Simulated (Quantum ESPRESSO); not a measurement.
# CoTe2 (Mattagamite): which magnetic order is lowest, part 2 of 3

Does CoTe2 (Mattagamite) prefer parallel or opposed moments, or none?

Quantum ESPRESSO 7.5; PBE with U = 3.5 eV on Co d (ortho-atomic projectors); plane waves with GBRV 1.5 PBE potentials, no spin-orbit coupling.

So far, absolute magnetization (μB): step 2 (start 1: ferro ++) 3.25.

The database entry behind the starting cell is an old determination (1938), so it need not match the best structure at ambient conditions.

**3. Run 2, typed as antiferro +−**

File pw.in:

```
&CONTROL
  calculation = 'scf'
  prefix = 'pwscf'
  outdir = './tmp'
  pseudo_dir = './pseudo'
  disk_io = 'nowf'
/
&SYSTEM
  ibrav = 0
  celldm(1) = 8
  nat = 6
  ntyp = 3
  ecutwfc = 40
  ecutrho = 280
  nbnd = 39
  occupations = 'smearing'
  smearing = 'fd'
  degauss = 0.00367493
  nspin = 2
  starting_magnetization(1) = 0.1765
  starting_magnetization(2) = -0.1765
  starting_magnetization(3) = 0
/
&ELECTRONS
  conv_thr = 1.2d-08
  electron_maxstep = 150
  mixing_beta = 0.3
/
ATOMIC_SPECIES
Co1    58.9332 co_pbe_v1.2.uspp.F.UPF
Co2    58.9332 co_pbe_v1.2.uspp.F.UPF
Te    127.6000 te_pbe_v1.uspp.F.UPF
CELL_PARAMETERS alat
   1.2521797733302    0.0000000000000    0.0000000000000
   0.0000000000000    1.4876868916116    0.0000000000000
   0.0000000000000    0.0000000000000    0.9169896019747
ATOMIC_POSITIONS crystal
Co1     0.0000000000    0.0000000000    0.0000000000
Co2     0.5000000000    0.5000000000    0.5000000000
Te      0.2200000000    0.3600000000    0.0000000000
Te      0.2800000000    0.8600000000    0.5000000000
Te      0.7800000000    0.6400000000    0.0000000000
Te      0.7200000000    0.1400000000    0.5000000000
K_POINTS automatic
6 6 6 0 0 0
HUBBARD {ortho-atomic}
U Co1-3d 3.5000
U Co2-3d 3.5000
```

Run with:

```sh
> OMP_NUM_THREADS=1 mpirun -n 4 pw.x -nk 4 -in pw.in > pw.out
```

The log of the run:

```text
[banner, memory and clock lines left out]
Program PWSCF v.7.5 starts

     Message from routine setup:
     using ibrav=0 with symmetry is DISCOURAGED, use correct ibrav instead

     bravais-lattice index     =            0
     lattice parameter (alat)  =       8.0000  a.u.
     unit-cell volume          =     874.6063 (a.u.)^3
     number of atoms/cell      =            6
     number of atomic types    =            3
     number of electrons       =        58.00
     number of Kohn-Sham states=           39
     kinetic-energy cutoff     =      40.0000  Ry
     charge density cutoff     =     280.0000  Ry
     scf convergence threshold =      1.2E-08
     mixing beta               =       0.3000
     number of iterations used =            8  plain     mixing
     Exchange-correlation= SLA  PW   PBE  PBE
                           (   1   4   3   4   0   0   0)
     Hubbard projectors: ortho-atomic
     Hubbard parameters of DFT+U (Dudarev formulation) in eV:
     U(Co1-3d) =  3.5000
     U(Co2-3d) =  3.5000

     Internal variables: lda_plus_u =T, lda_plus_u_kind = 0

     Internal variables: orbital_resolved =F, hub_pot_fix =F, apply_U = F

     celldm(1)=   8.000000  celldm(2)=   0.000000  celldm(3)=   0.000000
     celldm(4)=   0.000000  celldm(5)=   0.000000  celldm(6)=   0.000000

     crystal axes: (cart. coord. in units of alat)
               a(1) = (   1.252180   0.000000   0.000000 )
               a(2) = (   0.000000   1.487687   0.000000 )
               a(3) = (   0.000000   0.000000   0.916990 )

     reciprocal axes: (cart. coord. in units 2 pi/alat)
               b(1) = (  0.798607  0.000000  0.000000 )
               b(2) = (  0.000000  0.672184  0.000000 )
               b(3) = (  0.000000  0.000000  1.090525 )

     PseudoPot. # 1 for Co read from file:
     co_pbe_v1.2.uspp.F.UPF
     Pseudo is Ultrasoft + core correction, Zval = 17.0

     PseudoPot. # 2 for Co read from file:
     co_pbe_v1.2.uspp.F.UPF
     Pseudo is Ultrasoft + core correction, Zval = 17.0

     PseudoPot. # 3 for Te read from file:
     te_pbe_v1.uspp.F.UPF
     Pseudo is Ultrasoft + core correction, Zval =  6.0

     atomic species   valence    mass     pseudopotential
     Co1              17.00    58.93320     Co( 1.00)
     Co2              17.00    58.93320     Co( 1.00)
     Te                6.00   127.60000     Te( 1.00)

     Starting magnetic structure
     atomic species   magnetization
     Co1             0.176
     Co2            -0.176
     Te              0.000

      4 Sym. Ops., with inversion, found

   Cartesian axes

     site n.     atom                  positions (alat units)
         1        Co1    tau(   1) = (   0.0000000   0.0000000   0.0000000  )
         2        Co2    tau(   2) = (   0.6260899   0.7438434   0.4584948  )
         3        Te     tau(   3) = (   0.2754796   0.5355673   0.0000000  )
         4        Te     tau(   4) = (   0.3506103   1.2794107   0.4584948  )
         5        Te     tau(   5) = (   0.9767002   0.9521196   0.0000000  )
         6        Te     tau(   6) = (   0.9015694   0.2082762   0.4584948  )

     number of k points=    80  Fermi-Dirac smearing, width (Ry)=  0.0037
                       cart. coord. in units 2pi/alat
        k(    1) = (   0.0000000   0.0000000   0.0000000), wk =   0.0046296
        k(    2) = (   0.0000000   0.0000000   0.1817542), wk =   0.0092593
        k(    3) = (   0.0000000   0.0000000   0.3635083), wk =   0.0092593
        k(    4) = (   0.0000000   0.0000000  -0.5452625), wk =   0.0046296
        k(    5) = (   0.0000000   0.1120307   0.0000000), wk =   0.0092593
        [... 75 further k-points ...]

     Dense  grid:    69181 G-vectors     FFT dimensions: (  54,  64,  40)

     Smooth grid:    29823 G-vectors     FFT dimensions: (  45,  48,  30)

     Check: negative core charge=   -0.000006
     Generating pointlists ...
     new r_m :   0.2484 (alat units)  1.9875 (a.u.) for type    1
     new r_m :   0.2484 (alat units)  1.9875 (a.u.) for type    2
     new r_m :   0.2484 (alat units)  1.9875 (a.u.) for type    3

     Initial potential from superposition of free atoms

     starting charge      55.9991, renormalised to      58.0000

     STARTING HUBBARD OCCUPATIONS:

     =================== HUBBARD OCCUPATIONS ===================
     ------------------------ ATOM    1 ------------------------
     Tr[ns(  1)] (up, down, total) =   5.00000  2.00000  7.00000
     Atomic magnetic moment for atom   1 =   3.00000
     [... lines left out ...]
     ------------------------ ATOM    2 ------------------------
     Tr[ns(  2)] (up, down, total) =   2.00000  5.00000  7.00000
     Atomic magnetic moment for atom   2 =  -3.00000
     [... lines left out ...]
     Number of occupied Hubbard levels =   14.0000

     Atomic wfc used for Hubbard projectors are orthogonalized

     Starting wfcs are   42 randomized atomic wfcs

     Self-consistent Calculation

     iteration #  1     ecut=    40.00 Ry     beta= 0.30
     Davidson diagonalization with overlap
     ethr =  1.00E-02,  avg # of iterations =  4.8

     =================== HUBBARD OCCUPATIONS ===================
     ------------------------ ATOM    1 ------------------------
     Tr[ns(  1)] (up, down, total) =   4.45724  0.60895  5.06619
     Atomic magnetic moment for atom   1 =   3.84828
     [... lines left out ...]
     ------------------------ ATOM    2 ------------------------
     Tr[ns(  2)] (up, down, total) =   0.60884  4.45771  5.06655
     Atomic magnetic moment for atom   2 =  -3.84886
     [... lines left out ...]
     Number of occupied Hubbard levels =   10.1327

     total energy              =    -697.51363832 Ry
     estimated scf accuracy    <      14.54345985 Ry

     total magnetization       =    -0.00 Bohr mag/cell
     absolute magnetization    =     7.94 Bohr mag/cell

     iteration #  2     ecut=    40.00 Ry     beta= 0.30
     Davidson diagonalization with overlap
     ethr =  1.00E-02,  avg # of iterations =  3.0

     total energy              =    -701.24882927 Ry
     estimated scf accuracy    <      23.25775338 Ry

     total magnetization       =    -0.00 Bohr mag/cell
     absolute magnetization    =     0.41 Bohr mag/cell

     [... further iterations left out ...]

     iteration # 29     ecut=    40.00 Ry     beta= 0.30
     Davidson diagonalization with overlap
     ethr =  5.62E-11,  avg # of iterations =  1.9

     total energy              =    -702.70013079 Ry
     estimated scf accuracy    <       0.00000002 Ry

     total magnetization       =    -0.00 Bohr mag/cell
     absolute magnetization    =     3.03 Bohr mag/cell

     iteration # 30     ecut=    40.00 Ry     beta= 0.30
     Davidson diagonalization with overlap
     ethr =  3.56E-11,  avg # of iterations =  2.0

     Magnetic moment per site  (integrated on atomic sphere of radius R)
     atom   1 (R=0.248)  charge= 15.7875  magn=  1.2460
     atom   2 (R=0.248)  charge= 15.7874  magn= -1.2479
     atom   3 (R=0.248)  charge=  2.7223  magn=  0.0173
     atom   4 (R=0.248)  charge=  2.7223  magn= -0.0173
     atom   5 (R=0.248)  charge=  2.7223  magn=  0.0173
     atom   6 (R=0.248)  charge=  2.7223  magn= -0.0173

     End of self-consistent calculation

     =================== HUBBARD OCCUPATIONS ===================
     ------------------------ ATOM    1 ------------------------
     Tr[ns(  1)] (up, down, total) =   4.59235  3.34487  7.93721
     Atomic magnetic moment for atom   1 =   1.24748
     [... lines left out ...]
     ------------------------ ATOM    2 ------------------------
     Tr[ns(  2)] (up, down, total) =   3.34386  4.59318  7.93704
     Atomic magnetic moment for atom   2 =  -1.24932
     [... lines left out ...]
     Number of occupied Hubbard levels =   15.8743

     Number of k-points >= 100: set verbosity='high' to print the bands.

     the Fermi energy is    10.5383 ev

!    total energy              =    -702.70013083 Ry
     estimated scf accuracy    <          9.4E-09 Ry
     smearing contrib. (-TS)   =      -0.00167917 Ry
     internal energy E=F+TS    =    -702.69845166 Ry

     The total energy is F=E-TS. E is the sum of the following terms:
     one-electron contribution =    -538.18194339 Ry
     hartree contribution      =     296.77471015 Ry
     xc contribution           =    -123.62365045 Ry
     ewald contribution        =    -337.92943714 Ry
     Hubbard energy            =       0.26186917 Ry

     total magnetization       =    -0.00 Bohr mag/cell
     absolute magnetization    =     3.03 Bohr mag/cell

     convergence has been achieved in  30 iterations
```

Run time: 4.6 min. Hardware: 4 MPI ranks of Arm Neoverse V1, shared host; peak memory 1.1 GiB.

Spin moment in the atom's sphere by atom:

| atom | spin moment in the atom's sphere (μB) |
| --- | --- |
| Co1 | 1.25 |
| Co2 | -1.25 |
| Te3 | 0.02 |
| Te4 | -0.02 |
| Te5 | 0.02 |
| Te6 | -0.02 |

Read from the output:

| Quantity | Value |
| --- | --- |
| smearing term TS | 0.02285 eV |
| magnetization | 0 μB |
| absolute magnetization | 3.033 μB |
| final state | antiferromagnetic |

**4. Run 3, typed as antiferro q=(1/2,1/2,0) +−+−**

The cell is doubled to 12 atoms to hold this order. The wavevector q is in fractions of the reciprocal vectors of the crystal's primitive cell, as the cells of these inputs are built from it; moments change sign between cells as cos(2π q·R).

File pw.in:

```
&CONTROL
  calculation = 'scf'
  prefix = 'pwscf'
  outdir = './tmp'
  pseudo_dir = './pseudo'
  disk_io = 'nowf'
/
&SYSTEM
  ibrav = 0
  celldm(1) = 8
  nat = 12
  ntyp = 3
  ecutwfc = 40
  ecutrho = 280
  nbnd = 74
  occupations = 'smearing'
  smearing = 'fd'
  degauss = 0.00367493
  nspin = 2
  starting_magnetization(1) = 0.1765
  starting_magnetization(2) = -0.1765
  starting_magnetization(3) = 0
/
&ELECTRONS
  conv_thr = 2.4d-08
  electron_maxstep = 150
  mixing_beta = 0.3
/
ATOMIC_SPECIES
Co1    58.9332 co_pbe_v1.2.uspp.F.UPF
Co2    58.9332 co_pbe_v1.2.uspp.F.UPF
Te    127.6000 te_pbe_v1.uspp.F.UPF
CELL_PARAMETERS alat
   2.5043595466603    0.0000000000000    0.0000000000000
   1.2521797733302    1.4876868916116    0.0000000000000
   0.0000000000000    0.0000000000000    0.9169896019747
ATOMIC_POSITIONS crystal
Co1     0.0000000000    0.0000000000    0.0000000000
Co2     0.5000000000    0.0000000000    0.0000000000
Co1     0.0000000000    0.5000000000    0.5000000000
Co2     0.5000000000    0.5000000000    0.5000000000
Te      0.9300000000    0.3600000000    0.0000000000
Te      0.4300000000    0.3600000000    0.0000000000
Te      0.7100000000    0.8600000000    0.5000000000
Te      0.2100000000    0.8600000000    0.5000000000
Te      0.0700000000    0.6400000000    0.0000000000
Te      0.5700000000    0.6400000000    0.0000000000
Te      0.2900000000    0.1400000000    0.5000000000
Te      0.7900000000    0.1400000000    0.5000000000
K_POINTS automatic
3 6 6 0 0 0
HUBBARD {ortho-atomic}
U Co1-3d 3.5000
U Co2-3d 3.5000
```

The log of the run:

```text
     [... lines left out ...]
Program PWSCF v.7.5 starts
     [... lines left out ...]
     number of atoms/cell      =           12
     [... lines left out ...]
     number of electrons       =       116.00
     number of Kohn-Sham states=           74
     kinetic-energy cutoff     =      40.0000  Ry
     charge density cutoff     =     280.0000  Ry
     scf convergence threshold =      2.4E-08
     [... lines left out ...]
      4 Sym. Ops., with inversion, found
     [... lines left out ...]
     number of k points=    40  Fermi-Dirac smearing, width (Ry)=  0.0037
     [... lines left out ...]
     iteration # 33     ecut=    40.00 Ry     beta= 0.30
     [... lines left out ...]
     Magnetic moment per site  (integrated on atomic sphere of radius R)
     atom   1 (R=0.248)  charge= 15.7843  magn=  1.3071
     atom   2 (R=0.248)  charge= 15.7843  magn= -1.3071
     atom   3 (R=0.248)  charge= 15.7906  magn=  1.1516
     atom   4 (R=0.248)  charge= 15.7906  magn= -1.1512
     atom   5 (R=0.248)  charge=  2.7215  magn= -0.0551
     atom   6 (R=0.248)  charge=  2.7215  magn=  0.0551
     atom   7 (R=0.248)  charge=  2.7243  magn=  0.0227
     atom   8 (R=0.248)  charge=  2.7243  magn= -0.0226
     atom   9 (R=0.248)  charge=  2.7215  magn= -0.0551
     atom  10 (R=0.248)  charge=  2.7215  magn=  0.0551
     atom  11 (R=0.248)  charge=  2.7243  magn=  0.0227
     atom  12 (R=0.248)  charge=  2.7243  magn= -0.0226
     [... lines left out ...]
     Tr[ns(  1)] (up, down, total) =   4.61814  3.31192  7.93006
     [... lines left out ...]
     Tr[ns(  2)] (up, down, total) =   3.31195  4.61812  7.93007
     [... lines left out ...]
     Tr[ns(  3)] (up, down, total) =   4.55045  3.39403  7.94448
     [... lines left out ...]
     Tr[ns(  4)] (up, down, total) =   3.39428  4.55025  7.94452
     [... lines left out ...]
     the Fermi energy is    10.5051 ev
!    total energy              =   -1405.40723502 Ry
     estimated scf accuracy    <          7.6E-09 Ry
     smearing contrib. (-TS)   =      -0.00405597 Ry
     [... lines left out ...]
     total magnetization       =     0.00 Bohr mag/cell
     absolute magnetization    =     6.05 Bohr mag/cell
     convergence has been achieved in  33 iterations
```

Wall time 15 min (4 MPI ranks); peak memory 1.9 GiB; 60 min of CPU time.

Spin moment in the atom's sphere by atom:

| atom | spin moment in the atom's sphere (μB) |
| --- | --- |
| Co1 | 1.31 |
| Co2 | -1.31 |
| Co3 | 1.15 |
| Co4 | -1.15 |
| Te5 | -0.06 |
| Te6 | 0.06 |
| Te7 | 0.02 |
| Te8 | -0.02 |
| Te9 | -0.06 |
| Te10 | 0.06 |
| Te11 | 0.02 |
| Te12 | -0.02 |

Read from the output:

```
smearing term TS       : 0.05518 eV
magnetization          : 0 μB
absolute magnetization : 6.048 μB
final state            : antiferromagnetic
```

**5. Start 4: antiferro q=(1/2,1/2,1/2) +−+−**

This order needs a doubled cell of 12 atoms.

pw.in, as its differences from that of step 4:

```diff
@@ -35,3 +35,3 @@
    1.2521797733302    1.4876868916116    0.0000000000000
-   0.0000000000000    0.0000000000000    0.9169896019747
+   1.2521797733302    0.0000000000000    0.9169896019747
 ATOMIC_POSITIONS crystal
@@ -39,12 +39,12 @@
 Co2     0.5000000000    0.0000000000    0.0000000000
-Co1     0.0000000000    0.5000000000    0.5000000000
-Co2     0.5000000000    0.5000000000    0.5000000000
+Co1     0.7500000000    0.5000000000    0.5000000000
+Co2     0.2500000000    0.5000000000    0.5000000000
 Te      0.9300000000    0.3600000000    0.0000000000
 Te      0.4300000000    0.3600000000    0.0000000000
-Te      0.7100000000    0.8600000000    0.5000000000
-Te      0.2100000000    0.8600000000    0.5000000000
+Te      0.4600000000    0.8600000000    0.5000000000
+Te      0.9600000000    0.8600000000    0.5000000000
 Te      0.0700000000    0.6400000000    0.0000000000
 Te      0.5700000000    0.6400000000    0.0000000000
-Te      0.2900000000    0.1400000000    0.5000000000
-Te      0.7900000000    0.1400000000    0.5000000000
+Te      0.0400000000    0.1400000000    0.5000000000
+Te      0.5400000000    0.1400000000    0.5000000000
 K_POINTS automatic
```

The log of the run:

```text
     [... lines left out ...]
Program PWSCF v.7.5 starts
     [... lines left out ...]
     number of atoms/cell      =           12
     [... lines left out ...]
     number of electrons       =       116.00
     number of Kohn-Sham states=           74
     kinetic-energy cutoff     =      40.0000  Ry
     charge density cutoff     =     280.0000  Ry
     scf convergence threshold =      2.4E-08
     [... lines left out ...]
      4 Sym. Ops. (no inversion) found ( 2 have fractional translation)
     [... lines left out ...]
     number of k points=    32  Fermi-Dirac smearing, width (Ry)=  0.0037
     [... lines left out ...]
     iteration # 29     ecut=    40.00 Ry     beta= 0.30
     [... lines left out ...]
     Magnetic moment per site  (integrated on atomic sphere of radius R)
     atom   1 (R=0.248)  charge= 15.7869  magn=  1.2692
     atom   2 (R=0.248)  charge= 15.7869  magn= -1.2691
     atom   3 (R=0.248)  charge= 15.7870  magn=  1.2693
     atom   4 (R=0.248)  charge= 15.7870  magn= -1.2691
     atom   5 (R=0.248)  charge=  2.7231  magn= -0.0365
     atom   6 (R=0.248)  charge=  2.7231  magn=  0.0365
     atom   7 (R=0.248)  charge=  2.7232  magn= -0.0365
     atom   8 (R=0.248)  charge=  2.7232  magn=  0.0365
     atom   9 (R=0.248)  charge=  2.7231  magn= -0.0365
     atom  10 (R=0.248)  charge=  2.7231  magn=  0.0365
     atom  11 (R=0.248)  charge=  2.7232  magn= -0.0365
     atom  12 (R=0.248)  charge=  2.7232  magn=  0.0365
     [... lines left out ...]
     Tr[ns(  1)] (up, down, total) =   4.60433  3.33214  7.93647
     [... lines left out ...]
     Tr[ns(  2)] (up, down, total) =   3.33221  4.60427  7.93648
     [... lines left out ...]
     Tr[ns(  3)] (up, down, total) =   4.60433  3.33214  7.93647
     [... lines left out ...]
     Tr[ns(  4)] (up, down, total) =   3.33221  4.60427  7.93648
     [... lines left out ...]
     the Fermi energy is    10.4403 ev
!    total energy              =   -1405.41065778 Ry
     estimated scf accuracy    <       0.00000001 Ry
     smearing contrib. (-TS)   =      -0.00296598 Ry
     [... lines left out ...]
     total magnetization       =     0.00 Bohr mag/cell
     absolute magnetization    =     6.30 Bohr mag/cell
     convergence has been achieved in  29 iterations
```

Elapsed: 15 min, on 4 MPI ranks; peak memory 2 GiB.

This step gave:

```
smearing term TS       : 0.04035 eV
magnetization          : 0 μB
absolute magnetization : 6.299 μB
final state            : antiferromagnetic
largest moment         : 1.269 μB
```

(Continued in part 3 of 3.)

[Logs and program files are shortened in this print: banners, set-up blocks, solver, clock and traceback lines can be left out without a mark of their own.]

[Logs are printed without paths, hosts, clocks, repeated set-up lines and the standing remarks that a program may print on its own settings, such as how far it seeks lower states.]

[Hosts, paths, dates, database ids (printed as entryN), source tags and the programs' standing remarks are cut or masked in the printed files.]

[Where a cell is said to come from a database of computed structures, the database is the Materials Project.]
